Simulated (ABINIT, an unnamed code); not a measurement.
## How the form of the self-energy moves the gap of SiC (P6_3mc)

Aim: compare treatments of exchange, screening and correlation for the gap of SiC (P6_3mc).

Calculated with ABINIT 10.8.3; PBE and many-body steps on it, plane waves.

**Experimental background.**

- Gap 3 eV: optical absorption onset, approximate; UV-Vis-NIR transmission; bulk crystal (400 micron semi-insulating 6H-SiC wafer) (“Effects of energetic ion irradiation on WSe2/SiC heterostructures”, 2017, pmc:5482891).

- Gap 3.03 eV: indirect gap, experimental literature value; quoted from earlier experiment; bulk crystal (quoted in “Charge spill-out and work function of few-layer graphene on SiC(0001)”, 2018, arxiv:1806.04908).

- Gap 3.02 eV: band gap at cryogenic temperature; bulk crystal (literature value) (quoted in “Silicon carbide diodes for neutron detection”, 2020, arxiv:2009.14696).

## (1) The starting structure

It takes space group P6_3mc (No. 186, hexagonal). Conventional cell: a = 3.077 Å, b = 3.077 Å, c = 15.098 Å, α = 90.00°, β = 90.00°, γ = 120.00°. Nearest to Si lie 4 C at 1.88 to 1.89 Å. Si has 4 C at 1.88 to 1.89 Å nearest. Nearest to Si lie 4 C at 1.89 Å. Nearest to C lie 4 Si at 1.88 to 1.89 Å. Nearest to C lie 4 Si at 1.89 Å. Farther neighbours are not listed.

The cell and positions are those that the Materials Project relaxed with its own functionals (PBE, PBE+U or r2SCAN), kept fixed.

## (2) Empty states on the mesh, 3×3×1 mesh, 537 bands

This step: ABINIT 10.8.3; DFT, PBE, plane waves, norm-conserving pseudopotentials.

The sums over transitions need many empty states on a uniform mesh; this step solves for them.

Contents of run.abi:

```
acell 3*1.0 Angstrom
rprim 
  3.076621010229 -0.000000000007 0.000000000000
  -1.538310505109 2.664431952678 0.000000000000
  0.000000000000 0.000000000000 15.098084320000
ntypat 2
znucl 14 6
natom 12
typat 1 1 1 1 1 1 2 2 2 2 2 2
xred 
  0.333333333333 0.666666666667 0.832986150000
  0.666666666667 0.333333333333 0.332986150000
  0.666666666667 0.333333333333 0.666500600000
  0.333333333333 0.666666666667 0.166500600000
  0.000000000000 0.000000000000 0.499729420000
  0.000000000000 0.000000000000 0.999729420000
  0.000000000000 0.000000000000 0.874366410000
  0.000000000000 0.000000000000 0.374366410000
  0.333333333333 0.666666666667 0.707996780000
  0.666666666667 0.333333333333 0.207996780000
  0.666666666667 0.333333333333 0.541521640000
  0.333333333333 0.666666666667 0.041521640000
pp_dirpath "pseudos"
pseudos "Si.upf, C.upf"
ecut 37
ngkpt 3 3 1
nshiftk 1
shiftk 0 0 0
kptopt 1
chksymbreak 0
iscf -2
irdden 1
istwfk *1
nband 537
nbdbuf 48
tolwfr 1e-09
nstep 60
prtvol 0
indata_prefix "in"
outdata_prefix "out"
tmpdata_prefix "tmp"
```

Run with:

```
> OMP_NUM_THREADS=2 mpirun -n 3 abinit run.abi > log
```

Numbers of over 12 decimals in the logs are rounded to 6 here.

What it wrote:

```text
.Version 10.8.3 of ABINIT. v10.8.2 released Aug 2026.

 Symmetries : space group P6_3 m c (#186); Bravais hP (primitive hexag.)
[... echo of the input left out ...]
== DATASET  1 ==================================================================
-   mpi_nproc: 3, omp_nthreads: 2 (-1 if OMP is not activated)

--- !DatasetInfo
iteration_state: {dtset: 1, }
dimensions: {natom: 12, nkpt: 3, mband: 537, nsppol: 1, nspinor: 1, nspden: 1, mpw: 9054, }
cutoff_energies: {ecut:  37.0, pawecutdg:  -1.0, }
[...]
5.22532    5.23319    5.23681    5.23684    5.24016    5.24024    5.24607    5.25524
   5.25568    5.25844    5.25896    5.26869    5.27033    5.27703    5.28173    5.28445
   5.29208
 prteigrs : prtvol=0 or 1, do not print more k-points.

== END DATASET(S) ==============================================================
================================================================================

 -outvars: echo values of variables after computation  --------
            nband         537
             nkpt           3
          spgroup         186
 [... the other variables as echoed above ...]

 Calculation completed.
```

Wall time 5 min (3 MPI ranks of Arm Neoverse V1, shared host); peak memory 0.55 GiB; 24 min of CPU time.

This step gave:

- gap: 2.828 eV
- k of the valence top: 0, 0, 0
- k of the conduction bottom: 0.3333, 0, 0
- least direct gap: 3.654 eV
- k points computed: 3
- lowest point of the top converged band, above the valence top: 125.0222 eV

On this mesh the gap is 2.828 eV.

The density comes from a self-consistent run that is not shown.

## (3) Screening, 3×3×1 mesh, 213 bands, screening to 141.5 eV

The RPA dielectric matrix is built and inverted for each q.

This step: RPA screening on PBE, plane waves, norm-conserving pseudopotentials.

run.abi, as its differences from that of step 2:

```diff
@@ -30,10 +30,11 @@
 chksymbreak 0
-iscf -2
-irdden 1
 istwfk *1
-nband 537
-nbdbuf 48
-tolwfr 1e-09
-nstep 60
-prtvol 0
+occopt 1
+irdwfk 1
+optdriver 3
+nband 213
+ecuteps 5.2
+inclvkb 2
+awtr 1
+symchi 1
 indata_prefix "in"
```

Run with:

```
> OMP_NUM_THREADS=1 mpirun -n 8 abinit run.abi > log
```

What it wrote:

```text
.Version 10.8.3 of ABINIT. v10.8.2 released Aug 2026.

 Symmetries : space group P6_3 m c (#186); Bravais hP (primitive hexag.)
[... echo of the input left out ...]
== DATASET  1 ==================================================================
-   mpi_nproc: 8, omp_nthreads: 1 (-1 if OMP is not activated)

--- !DatasetInfo
iteration_state: {dtset: 1, }
dimensions: {natom: 12, nkpt: 3, mband: 213, nsppol: 1, nspinor: 1, nspden: 1, mpw: 9054, }
cutoff_energies: {ecut:  37.0, pawecutdg:  -1.0, }
electrons: {nelect:   4.80000000E+01, charge:   0.00000000E+00, occopt:   1.00000000E+00, tsmear:   1.00000000E-02, }

 SCREENING: Calculation of the susceptibility and dielectric matrices

 Based on a program developped by R.W. Godby, V. Olevano, G. Onida, and L. Reining.
 Incorporated in ABINIT by V. Olevano, G.-M. Rignanese, and M. Torrent.
.Using double precision arithmetic ; gwpc =  8

[... cell and pseudopotentials left out ...]
--------------------------------------------------------------------------------

 ==== K-mesh for the wavefunctions ====
 Number of points in the irreducible wedge :     3
[... list of points left out ...]
 Together with 12 symmetry operations and time-reversal symmetry
 yields     9 points in the full Brillouin Zone.

 ==== Q-mesh for the screening function ====
 Number of points in the irreducible wedge :     3
[... list of points left out ...]
 Together with 12 symmetry operations and time-reversal symmetry
 yields     9 points in the full Brillouin Zone.

 setmesh: FFT mesh size selected  =    20x   20x  108
          total number of points  =        43200

 vcoul_init : cutoff-mode = AUXILIARY_FUNCTION
 q-points for optical limit:   1
     1)      0.000010    0.000020    0.000030

- screening: taking advantage of time-reversal symmetry
- Maximum band index for partially occupied states nbvw = 24
- Remaining bands to be divided among processors   nbcw = 189
- Number of bands treated by each node ~23

 Number of electrons calculated from density =   48.0000; Expected =   48.0000
 average of density, n =  0.057470
 r_s =    1.6075
 omega_plasma =   23.1248 [eV]

 calculating chi0 at frequencies [eV] :
  1    0.000000E+00    0.000000E+00
  2    0.000000E+00    2.312478E+01

--------------------------------------------------------------------------------
  q-point number  1        q = ( 0.000000, 0.000000, 0.000000) [r.l.u.]
--------------------------------------------------------------------------------
[... chi0 elements left out ...]
 For q-point:  0.000010 0.000020 0.000030
  dielectric constant =   9.7772
  dielectric constant without local fields =  10.6824

  Average fulfillment of the sum rule on Im[epsilon] for q-point    1 :     85.79  [%]
[... wings left out ...]
  q-point number  2        q = ( 0.333333, 0.000000, 0.000000) [r.l.u.]
--------------------------------------------------------------------------------
[... chi0 elements left out ...]
  Average fulfillment of the sum rule on Im[epsilon] for q-point    2 :     80.91  [%]

 [... 1 further q-points ...]
```

Elapsed: 34 s, on 8 MPI ranks; peak memory 2.4 GiB; 4.6 min of CPU time.

This step gave:

```
ε∞ with local fields, on this mesh, along the program's q direction : 9.777
the same without local fields                                       : 10.68
plasma frequency                                                    : 23.12 eV
plane waves in the screening matrix                                 : 431
```

Local fields lower ε∞ by 8 %. On a Γ-centred mesh this coarse the value itself is usually too large, while a short band sum pulls it down.

## (4) G0W0, Godby-Needs plasmon pole

The self-energy is evaluated for the states that the input lists, and the levels follow from it, in one-shot runs by the linearised quasiparticle equation.

This step: G0W0 on PBE, plane waves, norm-conserving pseudopotentials.

run.abi, as its differences from that of step 3:

```diff
@@ -33,8 +33,17 @@
 irdwfk 1
-optdriver 3
+optdriver 4
 nband 213
+gwcalctyp 0
+ecutsigx 37
+symsigma 1
+nkptgw 2
+kptgw 
+  0.0000000000 0.0000000000 0.0000000000
+  0.3333333333 0.0000000000 0.0000000000
+bdgw 
+  23 26
+  23 26
 ecuteps 5.2
-inclvkb 2
-awtr 1
-symchi 1
+irdscr 1
+ppmodel 1
 indata_prefix "in"
```

What it wrote:

```text
.Version 10.8.3 of ABINIT. v10.8.2 released Aug 2026.

 Symmetries : space group P6_3 m c (#186); Bravais hP (primitive hexag.)
[... echo of the input left out ...]
== DATASET  1 ==================================================================
-   mpi_nproc: 8, omp_nthreads: 1 (-1 if OMP is not activated)

--- !DatasetInfo
iteration_state: {dtset: 1, }
dimensions: {natom: 12, nkpt: 3, mband: 213, nsppol: 1, nspinor: 1, nspden: 1, mpw: 9054, }
cutoff_energies: {ecut:  37.0, pawecutdg:  -1.0, }
electrons: {nelect:   4.80000000E+01, charge:   0.00000000E+00, occopt:   1.00000000E+00, tsmear:   1.00000000E-02, }

 SIGMA: Calculation of the GW corrections

 Based on a program developped by R.W. Godby, V. Olevano, G. Onida, and L. Reining.
 Incorporated in ABINIT by V. Olevano, G.-M. Rignanese, and M. Torrent.
.Using double precision arithmetic ; gwpc =  8

[... cell and pseudopotentials left out ...]
--------------------------------------------------------------------------------

 ==== K-mesh for the wavefunctions ====
 Number of points in the irreducible wedge :     3
[... list of points left out ...]
 Together with 12 symmetry operations and time-reversal symmetry
 yields     9 points in the full Brillouin Zone.

 ==== Q-mesh for screening function ====
 Number of points in the irreducible wedge :     3
[... list of points left out ...]
 Together with 12 symmetry operations and time-reversal symmetry
 yields     9 points in the full Brillouin Zone.

 vcoul_init : cutoff-mode = AUXILIARY_FUNCTION
 q-points for optical limit:   1
     1)      0.000010    0.000020    0.000030
 setmesh: FFT mesh size selected  =    27x   27x  160
          total number of points  =       116640

 Number of electrons calculated from density =   48.0000; Expected =   48.0000
 average of density, n =  0.057470
 r_s =    1.6075
 omega_plasma =   23.1248 [eV]

 === KS Band Gaps ===
  >>>> For spin  1
   Minimum direct gap =   3.6536 [eV], located at k-point      :   0.3333  0.0000  0.0000
   Fundamental gap    =   2.8282 [eV], Top of valence bands at :   0.0000  0.0000  0.0000
                                       Bottom of conduction at :   0.3333  0.0000  0.0000
 SIGMA fundamental parameters:
 PLASMON POLE MODEL  1
 number of plane-waves for SigmaX                 8941
 number of plane-waves for SigmaC and W            431
 number of plane-waves for wavefunctions          8941
 number of bands                                   213
 number of independent spin polarizations            1
 number of spinorial components                      1
 number of k-points in IBZ                           3
 number of q-points in IBZ                           3
 number of symmetry operations                      12
 number of k-points in BZ                            9
 number of q-points in BZ                            9
 number of frequencies for dSigma/dE                 9
 frequency step for dSigma/dE [eV]                0.25
 number of omega for Sigma on real axis              0
 max omega for Sigma on real axis  [eV]           0.00
 zcut for avoiding poles [eV]                     0.10

 EPSILON^-1 parameters (SCR file):
 dimension of the eps^-1 matrix on file            431
 dimension of the eps^-1 matrix used               431
 number of plane-waves for wavefunctions          8941
 number of bands                                   213
 number of q-points in IBZ                           3
 number of frequencies                               2
 number of real frequencies                          1
 number of imag frequencies                          1

 matrix elements of self-energy operator (all in [eV])

 Perturbative Calculation

--- !SelfEnergy_ee
iteration_state: {dtset: 1, }
kpoint     : [   0.000,    0.000,    0.000, ]
spin       : 1
KS_gap     :    5.203
QP_gap     :    6.064
Delta_QP_KS:    0.861
data: !SigmaeeData |
     Band     E0 <VxcDFT>   SigX SigC(E0)      Z dSigC/dE  Sig(E)    E-E0       E
       23   6.915 -15.016 -18.354   2.893   0.791  -0.265 -15.368  -0.351   6.563
       24   6.915 -15.016 -18.354   2.893   0.791  -0.265 -15.368  -0.351   6.563
       25  12.118 -12.104  -6.525  -4.943   0.801  -0.248 -11.594   0.510  12.628
       26  12.288 -12.048  -6.439  -4.983   0.801  -0.248 -11.547   0.501  12.789

--- !SelfEnergy_ee
iteration_state: {dtset: 1, }
kpoint     : [   0.333,    0.000,    0.000, ]
spin       : 1
KS_gap     :    3.654
QP_gap     :    4.409
Delta_QP_KS:    0.756
data: !SigmaeeData |
     Band     E0 <VxcDFT>   SigX SigC(E0)      Z dSigC/dE  Sig(E)    E-E0       E
       23   5.831 -14.388 -17.676   2.733   0.792  -0.263 -14.827  -0.439   5.391
       24   6.089 -14.661 -18.246   2.995   0.789  -0.267 -15.127  -0.466   5.624
       25   9.743 -10.729  -5.997  -4.376   0.814  -0.228 -10.439   0.290  10.033
       26   9.831 -10.679  -5.901  -4.405   0.814  -0.228 -10.376   0.304  10.134

== END DATASET(S) ==============================================================
================================================================================

 -outvars: echo values of variables after computation  --------
           etotal      0.0000000000E+00
            nband         213
             nkpt           3
          spgroup         186
 [... the other variables as echoed above ...]

 Calculation completed.
```

Run time: 14 s. Hardware: 8 MPI ranks; peak memory 1.6 GiB.

This step gave:

```
G0W0 gap on the points computed              : 3.470 eV
starting gap on the mesh                     : 2.828 eV
k of the valence top                         : 0, 0, 0
k of the conduction bottom                   : 0.3333, 0, 0
Z at the valence top                         : 0.791
Z at the conduction bottom                   : 0.814
least direct G0W0 gap on the computed points : 4.409 eV
```

The gap on the mesh goes from 2.83 eV to 3.47 eV, a correction of +0.64 eV.

## (5) G0W0, von der Linden-Horsch plasmon pole

run.abi, as its differences from that of step 4:

```diff
@@ -47,3 +47,3 @@
 irdscr 1
-ppmodel 1
+ppmodel 3
 indata_prefix "in"
```

What it wrote:

```text
.Version 10.8.3 of ABINIT. v10.8.2 released Aug 2026.

 Symmetries : space group P6_3 m c (#186); Bravais hP (primitive hexag.)
[... echo of the input left out ...]
== DATASET  1 ==================================================================
-   mpi_nproc: 8, omp_nthreads: 1 (-1 if OMP is not activated)

--- !DatasetInfo
iteration_state: {dtset: 1, }
dimensions: {natom: 12, nkpt: 3, mband: 213, nsppol: 1, nspinor: 1, nspden: 1, mpw: 9054, }
cutoff_energies: {ecut:  37.0, pawecutdg:  -1.0, }
electrons: {nelect:   4.80000000E+01, charge:   0.00000000E+00, occopt:   1.00000000E+00, tsmear:   1.00000000E-02, }

 SIGMA: Calculation of the GW corrections

 Based on a program developped by R.W. Godby, V. Olevano, G. Onida, and L. Reining.
 Incorporated in ABINIT by V. Olevano, G.-M. Rignanese, and M. Torrent.
.Using double precision arithmetic ; gwpc =  8

[... cell and pseudopotentials left out ...]
--------------------------------------------------------------------------------

 ==== K-mesh for the wavefunctions ====
 Number of points in the irreducible wedge :     3
[... list of points left out ...]
 Together with 12 symmetry operations and time-reversal symmetry
 yields     9 points in the full Brillouin Zone.

 ==== Q-mesh for screening function ====
 Number of points in the irreducible wedge :     3
[... list of points left out ...]
 Together with 12 symmetry operations and time-reversal symmetry
 yields     9 points in the full Brillouin Zone.

 vcoul_init : cutoff-mode = AUXILIARY_FUNCTION
 q-points for optical limit:   1
     1)      0.000010    0.000020    0.000030
 setmesh: FFT mesh size selected  =    27x   27x  160
          total number of points  =       116640

 Number of electrons calculated from density =   48.0000; Expected =   48.0000
[...]
number of omega for Sigma on real axis              0
 max omega for Sigma on real axis  [eV]           0.00
 zcut for avoiding poles [eV]                     0.10

 EPSILON^-1 parameters (SCR file):
 dimension of the eps^-1 matrix on file            431
 dimension of the eps^-1 matrix used               431
 number of plane-waves for wavefunctions          8941
 number of bands                                   213
 number of q-points in IBZ                           3
 number of frequencies                               2
 number of real frequencies                          1
 number of imag frequencies                          1

 matrix elements of self-energy operator (all in [eV])

 Perturbative Calculation

--- !SelfEnergy_ee
iteration_state: {dtset: 1, }
kpoint     : [   0.000,    0.000,    0.000, ]
spin       : 1
KS_gap     :    5.203
QP_gap     :    6.079
Delta_QP_KS:    0.876
data: !SigmaeeData |
     Band     E0 <VxcDFT>   SigX SigC(E0)      Z dSigC/dE  Sig(E)    E-E0       E
       23   6.915 -15.016 -18.354   2.663   0.814  -0.228 -15.566  -0.550   6.365
       24   6.915 -15.016 -18.354   2.663   0.814  -0.228 -15.566  -0.550   6.365
       25  12.118 -12.104  -6.525  -5.184   0.826  -0.211 -11.778   0.327  12.444
[...]
--- !SelfEnergy_ee
iteration_state: {dtset: 1, }
kpoint     : [   0.333,    0.000,    0.000, ]
spin       : 1
KS_gap     :    3.654
QP_gap     :    4.390
Delta_QP_KS:    0.737
data: !SigmaeeData |
     Band     E0 <VxcDFT>   SigX SigC(E0)      Z dSigC/dE  Sig(E)    E-E0       E
[...]
25   9.743 -10.729  -5.997  -4.674   0.836  -0.196 -10.680   0.049   9.792
       26   9.831 -10.679  -5.901  -4.702   0.836  -0.196 -10.616   0.064   9.894

== END DATASET(S) ==============================================================
================================================================================

 -outvars: echo values of variables after computation  --------
           etotal      0.0000000000E+00
            nband         213
             nkpt           3
          spgroup         186
 [... the other variables as echoed above ...]

 Calculation completed.
```

Elapsed: 9.3 s, on 8 MPI ranks; peak memory 1.4 GiB; 73 s of CPU time.

This step gave:

```yaml
g0w0_gap_on_the_points_computed: 3.427 eV
starting_gap_on_the_mesh: 2.828 eV
k_of_the_valence_top: 0, 0, 0
k_of_the_conduction_bottom: 0.3333, 0, 0
z_at_the_valence_top: 0.814
z_at_the_conduction_bottom: 0.836
least_direct_g0w0_gap_on_the_computed_points: 4.391 eV
```

Against G0W0 in ABINIT (3×3×1 mesh, 213 bands, screening to 141.5 eV, Godby-Needs plasmon pole), the gap moves by −0.043 eV.

## (6) G0W0, Engel-Farid plasmon pole

run.abi, as its differences from that of step 5:

```diff
@@ -47,3 +47,3 @@
 irdscr 1
-ppmodel 3
+ppmodel 4
 indata_prefix "in"
```

What it wrote:

```text
.Version 10.8.3 of ABINIT. v10.8.2 released Aug 2026.

 Symmetries : space group P6_3 m c (#186); Bravais hP (primitive hexag.)
[... echo of the input left out ...]
== DATASET  1 ==================================================================
-   mpi_nproc: 8, omp_nthreads: 1 (-1 if OMP is not activated)

--- !DatasetInfo
iteration_state: {dtset: 1, }
dimensions: {natom: 12, nkpt: 3, mband: 213, nsppol: 1, nspinor: 1, nspden: 1, mpw: 9054, }
cutoff_energies: {ecut:  37.0, pawecutdg:  -1.0, }
[...]
Band     E0 <VxcDFT>   SigX SigC(E0)      Z dSigC/dE  Sig(E)    E-E0       E
[...]
25   9.743 -10.729  -5.997  -4.550   0.821  -0.218 -10.579   0.150   9.893
       26   9.831 -10.679  -5.901  -4.577   0.821  -0.217 -10.515   0.165   9.995

== END DATASET(S) ==============================================================
================================================================================

 -outvars: echo values of variables after computation  --------
           etotal      0.0000000000E+00
            nband         213
             nkpt           3
          spgroup         186
 [... the other variables as echoed above ...]

 Calculation completed.
```

It took 9.2 s on 8 MPI ranks; peak memory 1.4 GiB; 73 s of CPU time.

This step gave:

```
G0W0 gap on the points computed              : 3.515 eV
starting gap on the mesh                     : 2.828 eV
k of the valence top                         : 0, 0, 0
k of the conduction bottom                   : 0.3333, 0, 0
least direct G0W0 gap on the computed points : 4.466 eV
```

Against G0W0 in ABINIT (3×3×1 mesh, 213 bands, screening to 141.5 eV, Godby-Needs plasmon pole), the gap moves by +0.045 eV.

(Continued in part 2 of 2.)

[Paths, hosts, dates, memory and timing lines, banners, echoed tables and standing remarks are left out of the program output.]

[Logs are printed without paths, hosts, clocks, repeated set-up lines and the standing remarks that a program may print on its own settings, such as how far it seeks lower states.]

[Runs of the session that timed out or met a known fault of the program may be left out.]

[Hosts, paths, dates, database ids (printed as entryN), source tags and the programs' standing remarks are cut or masked in the printed files.]

[G0W0 gaps are taken among the corrected bands and points alone; a level outside them can change the order at an edge.]

[Where the unnamed code stands beside ABINIT at settings called matched, ABINIT's density can come from a denser mesh and the files from another edition; pairs whose starting gaps differed by over 0.03 eV were left out, so agreement reads better than it is.]
